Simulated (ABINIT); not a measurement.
# AgBr (F-43m): G0W0 with ABINIT, start to end, part 3 of 3

How does a plane-wave GW calculation on AgBr (F-43m) run from the first input to the gap?

ABINIT 10.8.3; LDA and many-body steps on it, plane waves. Known limits of the many-body steps: not at the basis limit; d shell near the gap, gap tends to lie low; no spin-orbit coupling; coarse k mesh.

So far. Step 4 (Empty states on the mesh, 4×4×4 mesh, 51 bands): On this mesh the gap is 0.786 eV. Step 5 (Screening, 4×4×4 mesh, 47 bands, screening to 87.1 eV): Local fields lower ε∞ by 4 %.

**6. Self-energy, 4×4×4 mesh, 47 bands, screening to 87.1 eV**

The self-energy is evaluated for the states that the input lists, and the levels follow from it, in one-shot runs by the linearised quasiparticle equation.

This step: G0W0 on LDA, plane waves, norm-conserving pseudopotentials.

Contents of run.abi:

```
acell 3*1.0 Angstrom
rprim 
  -0.000000000000 3.119896340000 3.119896340000
  3.119896340000 -0.000000000000 3.119896340000
  3.119896340000 3.119896340000 -0.000000000000
ntypat 2
znucl 47 35
natom 2
typat 1 2
xred 
  0.000000000000 0.000000000000 0.000000000000
  0.750000000000 0.750000000000 0.750000000000
pp_dirpath "pseudos"
pseudos "Ag.upf, Br.upf"
ecut 39
ngkpt 4 4 4
nshiftk 1
shiftk 0 0 0
kptopt 1
chksymbreak 0
istwfk *1
occopt 1
irdwfk 1
optdriver 4
nband 47
gwcalctyp 0
ecutsigx 39
symsigma 1
nkptgw 1
kptgw 
  0.0000000000 0.0000000000 0.0000000000
bdgw 
  11 17
ecuteps 3.2
irdscr 1
ppmodel 1
indata_prefix "in"
outdata_prefix "out"
tmpdata_prefix "tmp"
```

Launch:

```sh
$ OMP_NUM_THREADS=1 mpirun -n 4 abinit run.abi > log
```

Numbers of over 12 decimals in the logs are rounded to 6 here.

What it wrote:

```text
.Version 10.8.3 of ABINIT. v10.8.2 released Aug 2026.

 Symmetries : space group F-4 3 m (#216); Bravais cF (face-center cubic)
[... echo of the input left out ...]
== DATASET  1 ==================================================================
-   mpi_nproc: 4, omp_nthreads: 1 (-1 if OMP is not activated)

--- !DatasetInfo
iteration_state: {dtset: 1, }
dimensions: {natom: 2, nkpt: 8, mband: 47, nsppol: 1, nspinor: 1, nspden: 1, mpw: 4801, }
cutoff_energies: {ecut:  39.0, pawecutdg:  -1.0, }
electrons: {nelect:   2.60000000E+01, charge:   0.00000000E+00, occopt:   1.00000000E+00, tsmear:   1.00000000E-02, }

 SIGMA: Calculation of the GW corrections

 Based on a program developped by R.W. Godby, V. Olevano, G. Onida, and L. Reining.
 Incorporated in ABINIT by V. Olevano, G.-M. Rignanese, and M. Torrent.
.Using double precision arithmetic ; gwpc =  8

[... cell and pseudopotentials left out ...]
--------------------------------------------------------------------------------

 ==== K-mesh for the wavefunctions ====
 Number of points in the irreducible wedge :     8
[... list of points left out ...]
 Together with 24 symmetry operations and time-reversal symmetry
 yields    64 points in the full Brillouin Zone.

 ==== Q-mesh for screening function ====
 Number of points in the irreducible wedge :     8
[... list of points left out ...]
 Together with 24 symmetry operations and time-reversal symmetry
 yields    64 points in the full Brillouin Zone.

 vcoul_init : cutoff-mode = AUXILIARY_FUNCTION
 q-points for optical limit:   1
     1)      0.000010    0.000020    0.000030
 setmesh: FFT mesh size selected  =    48x   48x   48
          total number of points  =       110592

 Number of electrons calculated from density =   26.0000; Expected =   26.0000
 average of density, n =  0.063435
 r_s =    1.5555
 omega_plasma =   24.2951 [eV]

 === KS Band Gaps ===
  >>>> For spin  1
   Minimum direct gap =   0.7856 [eV], located at k-point      :   0.0000  0.0000  0.0000
   Fundamental gap    =   0.7856 [eV], Top of valence bands at :   0.0000  0.0000  0.0000
                                       Bottom of conduction at :   0.0000  0.0000  0.0000
 SIGMA fundamental parameters:
 PLASMON POLE MODEL  1
 number of plane-waves for SigmaX                 4693
 number of plane-waves for SigmaC and W            113
 number of plane-waves for wavefunctions          4693
 number of bands                                    47
 number of independent spin polarizations            1
 number of spinorial components                      1
 number of k-points in IBZ                           8
 number of q-points in IBZ                           8
 number of symmetry operations                      24
 number of k-points in BZ                           64
 number of q-points in BZ                           64
 number of frequencies for dSigma/dE                 9
 frequency step for dSigma/dE [eV]                0.25
 number of omega for Sigma on real axis              0
 max omega for Sigma on real axis  [eV]           0.00
 zcut for avoiding poles [eV]                     0.10

 EPSILON^-1 parameters (SCR file):
 dimension of the eps^-1 matrix on file            113
 dimension of the eps^-1 matrix used               113
 number of plane-waves for wavefunctions          4693
 number of bands                                    47
 number of q-points in IBZ                           8
 number of frequencies                               2
 number of real frequencies                          1
 number of imag frequencies                          1

 matrix elements of self-energy operator (all in [eV])

 Perturbative Calculation

--- !SelfEnergy_ee
iteration_state: {dtset: 1, }
kpoint     : [   0.000,    0.000,    0.000, ]
spin       : 1
KS_gap     :    0.786
QP_gap     :    2.088
Delta_QP_KS:    1.302
data: !SigmaeeData |
     Band     E0 <VxcDFT>   SigX SigC(E0)      Z dSigC/dE  Sig(E)    E-E0       E
       11   2.144 -19.375 -23.809   3.893   0.782  -0.279 -19.797  -0.422   1.722
       12   2.144 -19.375 -23.809   3.893   0.782  -0.279 -19.797  -0.422   1.722
       13   2.144 -19.375 -23.809   3.893   0.782  -0.279 -19.797  -0.422   1.722
       14   2.929  -9.668  -5.372  -3.222   0.819  -0.220  -8.788   0.880   3.810
       15   9.212 -10.004  -4.965  -3.688   0.814  -0.229  -8.905   1.099  10.310
       16   9.212 -10.004  -4.965  -3.688   0.814  -0.229  -8.905   1.099  10.310
       17   9.212 -10.004  -4.965  -3.688   0.814  -0.229  -8.905   1.099  10.310

== END DATASET(S) ==============================================================
================================================================================

 -outvars: echo values of variables after computation  --------
           etotal      0.0000000000E+00
            nband          47
             nkpt           8
          spgroup         216
 [... the other variables as echoed above ...]

 Calculation completed.
```

The job ended after 3.6 s (4 MPI ranks of Arm Neoverse V1, shared host; peak memory 0.59 GiB; 14 s of CPU time).

This step gave:

```
G0W0 gap on the points computed              : 2.088 eV
starting gap on the mesh                     : 0.7856 eV
k of the valence top                         : 0, 0, 0
k of the conduction bottom                   : 0, 0, 0
Z at the valence top                         : 0.782
Z at the conduction bottom                   : 0.819
least direct G0W0 gap on the computed points : 2.088 eV
```

The gap on the mesh goes from 0.79 eV to 2.09 eV, a correction of +1.30 eV.

Limits: finite bands, cutoff and mesh; d shell near the gap, gap tends to lie low; no spin-orbit coupling; coarse k mesh. v1 is the top filled band, c1 the lowest empty one. Levels before and after the correction, in eV, zero at the valence-band top of each column:

|  | conduction bottom | valence top |
| --- | --- | --- |
| Kohn-Sham | 0.79 | 0.00 |
| G0W0 | 2.09 | 0.00 |

|  | level | energy (eV) |
| --- | --- | --- |
| Kohn-Sham | Γ v3-v1 | 0.000 |
| Kohn-Sham | Γ c1 | 0.786 |
| Kohn-Sham | Γ c2-c4 | 7.068 |
| G0W0 | Γ v3-v1 | 0.000 |
| G0W0 | Γ c1 | 2.088 |
| G0W0 | Γ c2-c4 | 8.588 |

**7. Where the time went**

Times are wall times on 4 MPI ranks of Arm Neoverse V1, shared host, good to a factor of about two.

| step | time | share | memory (GiB) |
| --- | --- | --- | --- |
| ground state | 14 s | 24 % | 0.35 |
| bands along the symmetry lines | 18 s | 30 % | 0.34 |
| empty states on the mesh | 12 s | 20 % | 0.3 |
| screening | 12 s | 20 % | 0.68 |
| self-energy | 3.6 s | 6 % | 0.59 |

**8. Results**

| Item | Value |
| --- | --- |
| LDA gap | 0.79 eV, direct |
| G0W0 gap on the mesh | 2.09 eV |
| GW settings | 4×4×4 mesh, 47 bands, screening to 87.1 eV, Godby-Needs plasmon pole |
| known limits | not at the basis limit; d shell near the gap, gap tends to lie low; no spin-orbit coupling; coarse k mesh |

In words: G0W0 moves the gap on the mesh from 0.79 eV to 2.09 eV (+1.30 eV), with Z of 0.78 and 0.82 at the edges. Local fields lower the RPA ε∞ on this mesh from 11.28 to 10.80. Only 1 of the mesh's irreducible points was corrected, so a valley elsewhere could overtake. Bands and cutoff are finite, so the gap is not at the basis limit. The miss can reach some tenths of an eV and take either sign; the mesh is an error of its own. In the G0W0 run levels were corrected at 1 k point alone, so a gap called «on the mesh» is the least over those, and an edge elsewhere would be missed. The 4×4×4 mesh is coarse for this cell, which bears on the long-range parts of exchange and screening. A d shell, filled or nearly so, lies near the gap. One-shot GW converges very slowly in bands there, not always from below, and on a semilocal start the gap tends to come out low; starts rich in exact exchange can overshoot instead. The many-body steps are scalar-relativistic: spin-orbit coupling is not in them.

[Paths, hosts, dates, memory and timing lines, banners, echoed tables and standing remarks are left out of the program output.]

[Logs are printed without paths, hosts, clocks, repeated set-up lines and the standing remarks that a program may print on its own settings, such as how far it seeks lower states.]

[Runs of the session that timed out or met a known fault of the program may be left out.]

[Hosts, paths, dates, database ids (printed as entryN), source tags and the programs' standing remarks are cut or masked in the printed files.]

[G0W0 gaps are taken among the corrected bands and points alone; a level outside them can change the order at an edge.]

[Where the unnamed code stands beside ABINIT at settings called matched, ABINIT's density can come from a denser mesh and the files from another edition; pairs whose starting gaps differed by over 0.03 eV were left out, so agreement reads better than it is.]
